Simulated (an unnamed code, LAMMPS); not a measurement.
# A ladder of settings on liquid dimethyl carbonate at 300 K (108 atoms)

Aim: see how far forces, energy, pressure and gap of liquid dimethyl carbonate at 300 K (108 atoms) move when the settings change, and what each change costs. A setting counts as converged where the r.m.s. difference of forces stays under 1 % of the r.m.s. force.

Main program and level: unnamed code; Kohn-Sham DFT, PBE+D4, PAW (set soft_2), plane waves.

This is a report of a sequence of runs, with most program output left out.

**1. The starting structure**

The cell holds 108 atoms: 27 C, 27 O and 54 H. Cell: a = 10.785 Å, b = 10.785 Å, c = 10.785 Å, α = 90.0°, β = 90.0°, γ = 90.0°. 9 dimethyl carbonate placed at random, at 1.07 g/cm³; overlaps pushed apart, then 10 ps at 400 K with MMFF94 bonds, angles, torsions, charges and radii (Halgren, J. Comput. Chem. 17, 490 (1996)) in harmonic and 12-6 forms. Snapshot after 20 ps at 300 K and fixed volume.

Limits known from the start: The network of contacts between molecules at the start is that of the classical potential that made the cell, and needn't be the one that DFT or experiment would give. The density was typed from a rule of thumb and may lie off the real one at this temperature. Only the Γ point is sampled in the main run, in a cell whose shortest periodic width is 11 Å.

**2. The classical run that made the cell**

A classical potential makes the cell, at a small fraction of what the same run would cost in DFT.

This step: classical MD, MMFF94 bonds, angles, torsions, charges and radii (Halgren, J. Comput. Chem. 17, 490 (1996)) in harmonic and 12-6 forms (LAMMPS 22 Jul 2025 - Update 4).

The input, in.lmp:

```
# liquid dimethyl carbonate
units real
atom_style full
boundary p p p
bond_style harmonic
angle_style harmonic
dihedral_style opls
improper_style harmonic
special_bonds lj 0 0 0.5 coul 0 0 0.75
read_data data.lmp
neigh_modify delay 0 every 1 check yes one 4000
comm_modify cutoff 12.0
timestep 0.5
thermo_style custom step time temp pe press density
thermo_modify norm yes
# push overlapping molecules apart
pair_style soft 2.6
pair_coeff * * 0.0
variable a equal ramp(1,60)
fix ad all adapt 1 pair soft a * * v_a
velocity all create 400 634379 mom yes dist gaussian
fix lim all nve/limit 0.03
fix lan all langevin 400 400 50 634380 zero yes
thermo 1000
run 3000 post no
unfix ad
pair_style lj/cut/coul/long 9.0
pair_modify mix arithmetic tail yes
pair_coeff 1 1 0.0678 3.3680   # C
pair_coeff 2 2 0.0763 3.0430   # O
pair_coeff 3 3 0.0678 3.4070   # C
pair_coeff 4 4 0.0763 2.9870   # O
pair_coeff 5 5 0.0216 2.5400   # H
kspace_style pppm 1.0e-4
# [... 17 lines left out ...]
compute msd all msd com yes
thermo 5000
fix md all nvt temp 300 300 100
run 20000 post no
print "== T300: mean square displacement over the hold $(c_msd[4]:%.2f) A^2"
unfix md
uncompute msd
write_dump all custom T300.dump id type xs ys zs modify sort id
```

The run is started by

```
$ lmp -in in.lmp -log none -nocite
```

The input also reads data.lmp (atoms, bonds and types; not printed here).

**3. Plane-wave single point**

This run is the reference for what follows, at a cutoff of 420 eV.

The input, input.yaml:

```yaml
crystal:
  lattice:
    - [10.78542, 0.0, 0.0]
    - [0.0, 10.78542, 0.0]
    - [0.0, 0.0, 10.78542]
  atoms:
    - { symbol: C, position: [0.97338, 0.35724, 0.77519] }
    - { symbol: O, position: [0.94993, 0.48517, 0.75122] }
    - { symbol: C, position: [0.83024, 0.5188, 0.76468] }
    - { symbol: O, position: [0.74613, 0.45263, 0.80293] }
    - { symbol: O, position: [0.81663, 0.63644, 0.71812] }
    - { symbol: C, position: [0.69609, 0.68451, 0.7369] }
    - { symbol: H, position: [0.06927, 0.33747, 0.7373] }
    - { symbol: H, position: [0.97275, 0.33784, 0.87413] }
    - { symbol: H, position: [0.90391, 0.30517, 0.73254] }
    - { symbol: H, position: [0.63535, 0.63768, 0.67607] }
    - { symbol: H, position: [0.66884, 0.65892, 0.83165] }
    - { symbol: H, position: [0.70165, 0.78435, 0.71753] }
    - { symbol: C, position: [0.67361, 0.81329, 0.31484] }
    - { symbol: O, position: [0.79223, 0.87548, 0.33197] }
    - { symbol: C, position: [0.80398, 0.96939, 0.41624] }
    - { symbol: O, position: [0.7195, 0.0265, 0.46439] }
    - { symbol: O, position: [0.92202, 0.97398, 0.45894] }
    - { symbol: C, position: [0.93781, 0.04187, 0.56845] }
    - { symbol: H, position: [0.68596, 0.7284, 0.25836] }
    - { symbol: H, position: [0.62911, 0.7768, 0.40115] }
    - { symbol: H, position: [0.61705, 0.88886, 0.26395] }
    - { symbol: H, position: [0.0362, 0.0347, 0.59021] }
    - { symbol: H, position: [0.91178, 0.14176, 0.55624] }
    - { symbol: H, position: [0.88389, 0.00437, 0.6476] }
    - { symbol: C, position: [0.0586, 0.76711, 0.91917] }
    - { symbol: O, position: [0.93545, 0.76124, 0.97444] }
    - { symbol: C, position: [0.92083, 0.648, 0.01766] }
    - { symbol: O, position: [0.00344, 0.57081, 0.02416] }
    - { symbol: O, position: [0.79864, 0.63144, 0.02652] }
    - { symbol: C, position: [0.76675, 0.51868, 0.08271] }
    - { symbol: H, position: [0.05989, 0.71587, 0.83717] }
    - { symbol: H, position: [0.0787, 0.86432, 0.8917] }
    - { symbol: H, position: [0.12937, 0.73218, 0.9824] }
    - { symbol: H, position: [0.78286, 0.52953, 0.18671] }
    - { symbol: H, position: [0.67275, 0.49934, 0.06629] }
    - { symbol: H, position: [0.81799, 0.4369, 0.04315] }
    - { symbol: C, position: [0.37092, 0.86947, 0.54667] }
    - { symbol: O, position: [0.45472, 0.84234, 0.64125] }
    - { symbol: C, position: [0.39518, 0.80999, 0.74872] }
    - { symbol: O, position: [0.28309, 0.80261, 0.76698] }
    - { symbol: O, position: [0.48859, 0.78147, 0.83] }
    - { symbol: C, position: [0.43943, 0.73656, 0.94501] }
    - { symbol: H, position: [0.4216, 0.89544, 0.46131] }
    - { symbol: H, position: [0.30797, 0.7931, 0.51845] }
    - { symbol: H, position: [0.31176, 0.95234, 0.5734] }
    - { symbol: H, position: [0.51195, 0.71403, 0.00607] }
    - { symbol: H, position: [0.37336, 0.79815, 0.9835] }
    - { symbol: H, position: [0.38401, 0.64628, 0.93639] }
    - { symbol: C, position: [0.96553, 0.12765, 0.17193] }
    - { symbol: O, position: [0.83857, 0.0925, 0.16806] }
    - { symbol: C, position: [0.81374, 0.03843, 0.05873] }
    - { symbol: O, position: [0.88162, 0.02793, 0.97128] }
    - { symbol: O, position: [0.68948, 0.00695, 0.05133] }
    - { symbol: C, position: [0.65649, 0.97132, 0.9318] }
    - { symbol: H, position: [0.03173, 0.04987, 0.18876] }
    - { symbol: H, position: [0.98932, 0.18074, 0.08944] }
    - { symbol: H, position: [0.97106, 0.18025, 0.2561] }
    - { symbol: H, position: [0.55405, 0.98362, 0.93097] }
    - { symbol: H, position: [0.70111, 0.0334, 0.86648] }
    - { symbol: H, position: [0.69713, 0.87668, 0.91478] }
    - { symbol: C, position: [0.46778, 0.52628, 0.28541] }
    - { symbol: O, position: [0.34246, 0.56036, 0.26656] }
    - { symbol: C, position: [0.3334, 0.68349, 0.2445] }
    - { symbol: O, position: [0.41609, 0.75262, 0.22257] }
    - { symbol: O, position: [0.21516, 0.71577, 0.25364] }
    - { symbol: C, position: [0.18922, 0.83943, 0.20952] }
    - { symbol: H, position: [0.47548, 0.44372, 0.34511] }
    - { symbol: H, position: [0.4992, 0.48829, 0.19224] }
    - { symbol: H, position: [0.53118, 0.59892, 0.31125] }
    - { symbol: H, position: [0.25292, 0.87265, 0.13534] }
    - { symbol: H, position: [0.0898, 0.84599, 0.17829] }
    - { symbol: H, position: [0.18584, 0.8954, 0.29324] }
    - { symbol: C, position: [0.49683, 0.15679, 0.23722] }
    - { symbol: O, position: [0.4955, 0.2159, 0.35526] }
    - { symbol: C, position: [0.38144, 0.21423, 0.40847] }
    - { symbol: O, position: [0.289, 0.17695, 0.35741] }
    - { symbol: O, position: [0.39458, 0.28357, 0.51127] }
    - { symbol: C, position: [0.28498, 0.34754, 0.54942] }
    [... 24 atom lines left out ...]
    - { symbol: H, position: [0.31044, 0.36092, 0.09856] }
    - { symbol: H, position: [0.23036, 0.46722, 0.00164] }
    - { symbol: H, position: [0.15516, 0.33452, 0.0749] }
    - { symbol: H, position: [0.59785, 0.24329, 0.85635] }
    - { symbol: H, position: [0.56525, 0.16137, 0.71764] }
    - { symbol: H, position: [0.54126, 0.32462, 0.71095] }
kpoints:
  mp_grid: { grid: [1, 1, 1] }
hamiltonian:
  xc: pbe
  dispersion: d4
scf:
  occupations: { method: fixed }
output:
  forces: true
  stress: true
  populations: true
  dos:
    method: { smearing: { sigma: 0.15 } }
    de: 0.1
    projected: { site_lists: { C: [C], H: [H], O: [O] } }
  eigenvalues: true
  write_density: true
  write_potential: true
  volumetric_format: npy
```

The run is started by

```
$ dft run input.yaml --threads 4 --pin off --max-ram 8192MiB --backend cpu --events-out ev --progress --plain --runs-dir out
```

Wall time 13 s (4 threads of Arm Neoverse V2, shared host); peak memory 1.3 GiB.

The program notes that the exchange-correlation potential is rough where the density is thin.

The run gave:

- free energy: -22946.4386 eV
- free energy per atom: -212.4670 eV/atom
- SCF cycles: 10
- pressure: 0.8777 GPa
- r.m.s. force component: 0.8703 eV/Å
- longest force: 3.781 eV/Å
- Fermi energy: -1.758 eV
- gap (highest filled to lowest empty level): 5.263 eV
- spilling of the projection: 0.01387

The r.m.s. force component of 0.87 eV/Å and the pressure of 0.88 GPa set the scale for the differences below.

**4. K-mesh 2×2×2**

Large cells are often run on few k-points; this run checks whether the reference had enough.

input.yaml, the sections that differ from step 3:

```yaml
kpoints:
  mp_grid: { grid: [2, 2, 2] }
output:
  forces: true
  stress: true
  populations: intrinsic
  dos:
    method: { smearing: { sigma: 0.1 } }
    de: 0.1
    projected: { site_lists: { C: [C], H: [H], O: [O] } }
  eigenvalues: true
# crystal, hamiltonian, scf: as in step 3
```

It took 93 s on 4 threads; peak memory 6.6 GiB.

Forces differ from the reference by 1.2 meV/Å r.m.s., 0.14 % of their size, well within a tolerance of 1 %; the energy by -0.15 meV/atom. It took 93 s and 10 cycles; the reference's time can't be set against it, since the two runs asked for unlike analyses.

**5. Cutoff 500 eV**

The basis is enlarged, to see how much basis error the reference still holds. It goes from 420 to 500 eV.

input.yaml, the sections that differ from step 4:

```yaml
kpoints:
  mp_grid: { grid: [1, 1, 1] }
output:
  forces: true
  stress: true
  populations: intrinsic
  dos:
    method: { smearing: { sigma: 0.15 } }
    de: 0.1
    projected: { site_lists: { C: [C], H: [H], O: [O] } }
  eigenvalues: true
basis:
  ecutwfc: "500 eV"
# crystal, hamiltonian, scf: as in step 4
```

It took 14 s on 4 threads; peak memory 1.6 GiB; 54 s of CPU time.

Forces differ from the reference by 4.2 meV/Å r.m.s., 0.48 % of their size, within a tolerance of 1 %; the energy by -3.3 meV/atom.

**6. Support functions low**

The cell is solved in localised support functions.

This step: Kohn-Sham DFT, PBE+D4, PAW (set soft_2), localised support functions (low) (unnamed code).

input.yaml, the sections that differ from step 5:

```yaml
scf:
  occupations: { method: fixed }
  eigensolver: { kind: { support_functions: { accuracy: low } } }
  max_iter: 150
output:
  forces: true
  stress: true
  populations: true
  dos:
    method: { smearing: { sigma: 0.08 } }
    de: 0.1
    projected: { site_lists: { C: [C], H: [H], O: [O] } }
  eigenvalues: true
# crystal, kpoints, hamiltonian: as in step 5
# basis: removed
```

The job ended after 77 s (4 threads; peak memory 2.2 GiB).

The program notes that the band table was not solved further than the SCF left it and it switched symmetry off.

Keys that differ from the reference: support_functions.accuracy = "low" and scf.max_iter = 150.

Forces differ from the reference by 6.3 meV/Å r.m.s., 0.72 % of their size, within a tolerance of 1 %; the energy by -4.8 meV/atom and the pressure by -0.034 GPa. It took 77 s and 12 cycles; the reference's time can't be set against it, since the two runs asked for unlike analyses.

**7. Support functions high**

With localised support functions most steps grow linearly with size, though the diagonalisation grows faster unless the density matrix is cut; this run measures error and cost at this size.

This step: Kohn-Sham DFT, PBE+D4, PAW (set soft_2), localised support functions (high) (unnamed code).

input.yaml, the sections that differ from step 6:

```yaml
scf:
  occupations: { method: fixed }
  eigensolver: { kind: { support_functions: { accuracy: high } } }
  max_iter: 150
output:
  forces: true
  stress: true
  populations: true
  dos:
    method: { smearing: { sigma: 0.15 } }
    de: 0.1
    projected: { site_lists: { C: [C], H: [H], O: [O] } }
  eigenvalues: true
# crystal, kpoints, hamiltonian: as in step 6
```

The job ended after 4.9 s (4 threads; peak memory 0.54 GiB).

The run ended with an error.

The program's message: “Error: memory limit exceeded: the `scf loop` phase needs 8.70 GiB against the run's memory maximum of 8.00 GiB; largest carriers: support functions 6.00 GiB, kept support functions 0.97 GiB, density m …”

The refusal is over memory: the job needs 8.70 GiB where 8.00 GiB were allowed.

**8. Support functions high**

After the refusal for memory the run is tried again with basis.xc_grid typed, in the hope of saving memory. Against the reference, the basis becomes support functions and the exchange-correlation grid changes.

input.yaml, as its differences from that of step 7:

```diff
@@ -25 +25,3 @@
   eigenvalues: true
+basis:
+  xc_grid: 1
```

It took 4.8 s on 4 threads; peak memory 0.54 GiB.

The run ended with an error.

The program's message: “Error: memory limit exceeded: the `scf loop` phase needs 8.66 GiB against the run's memory maximum of 8.00 GiB; largest carriers: support functions 6.00 GiB, kept support functions 0.97 GiB, density m …”

The refusal is over memory: the job needs 8.66 GiB where 8.00 GiB were allowed.

**9. Cutoff 300 eV**

The basis is cut, and this run measures the price in accuracy. It goes from 420 to 300 eV.

This step: Kohn-Sham DFT, PBE+D4, PAW (set soft_2), plane waves (unnamed code).

input.yaml, the sections that differ from step 8:

```yaml
scf:
  occupations: { method: fixed }
output:
  forces: true
  stress: true
  populations: true
  dos:
    method: { smearing: { sigma: 0.1 } }
    de: 0.1
    projected: { site_lists: { C: [C], H: [H], O: [O] } }
  eigenvalues: true
basis:
  ecutwfc: "300 eV"
# crystal, kpoints, hamiltonian: as in step 8
```

Run time: 8.2 s. Hardware: 4 threads; peak memory 0.89 GiB.

The program notes that the cutoff lies under the one recommended for these potentials.

Forces differ from the reference by 119 meV/Å r.m.s., 14 % of their size, far over a tolerance of 1 %; the energy by +167 meV/atom, the pressure by +1.00 GPa and the gap by -0.016 eV. The setting is coarser than the default on purpose.

**10. Accuracy high**

The program's preset is set to high. The cutoff stays at 420 eV, so this doesn't test the plane-wave basis.

input.yaml, as its differences from that of step 9:

```diff
@@ -23,3 +23,2 @@
   eigenvalues: true
-basis:
-  ecutwfc: "300 eV"
+accuracy: high
```

Wall time 14 s (4 threads); peak memory 1.5 GiB; 55 s of CPU time.

Forces differ from the reference by 0.01 meV/Å r.m.s., 0.0012 % of their size, well within a tolerance of 1 %.

**11. RPW86 exchange with PBE correlation+rVV10**

The model changes to rPW86 exchange with PBE correlation+rVV10: the semilocal functional is swapped along with the treatment of dispersion, so the differences belong to both.

This step: Kohn-Sham DFT, rPW86 exchange with PBE correlation+rVV10, PAW (set soft_2), plane waves (unnamed code).

input.yaml, the sections that differ from step 10:

```yaml
hamiltonian:
  xc: { exchange: rpw86, correlation: pbe }
  dispersion: rvv10
output:
  forces: true
  stress: true
  populations: true
  dos:
    method: { smearing: { sigma: 0.08 } }
    de: 0.1
    projected: { site_lists: { C: [C], H: [H], O: [O] } }
  eigenvalues: true
# crystal, kpoints, scf: as in step 10
# accuracy: removed
```

The job ended after 20 s (4 threads; peak memory 1.6 GiB; 75 s of CPU time).

Keys that differ from the reference: hamiltonian.dispersion = "rvv10", hamiltonian.xc removed, hamiltonian.xc.correlation = "pbe" and hamiltonian.xc.exchange = "rpw86".

Forces differ from the reference by 126 meV/Å r.m.s., 14 % of their size; the pressure by +0.57 GPa and the gap by -0.24 eV. It took 20 s and 10 cycles; the reference's time can't be set against it, since the two runs asked for unlike analyses.

[end of part 1 of 2]

[Logs are printed without paths, hosts, clocks, repeated set-up lines and the standing remarks that a program may print on its own settings, such as how far it seeks lower states.]

[Hosts, paths, dates, database ids (printed as entryN), source tags and the programs' standing remarks are cut or masked in the printed files.]

[The MMFF94 radii named for the starting cell were scaled by 0.96; in molecules described by MMFF94, hydrogen bound to N, O or S took a small fixed 12-6 site in their place.]
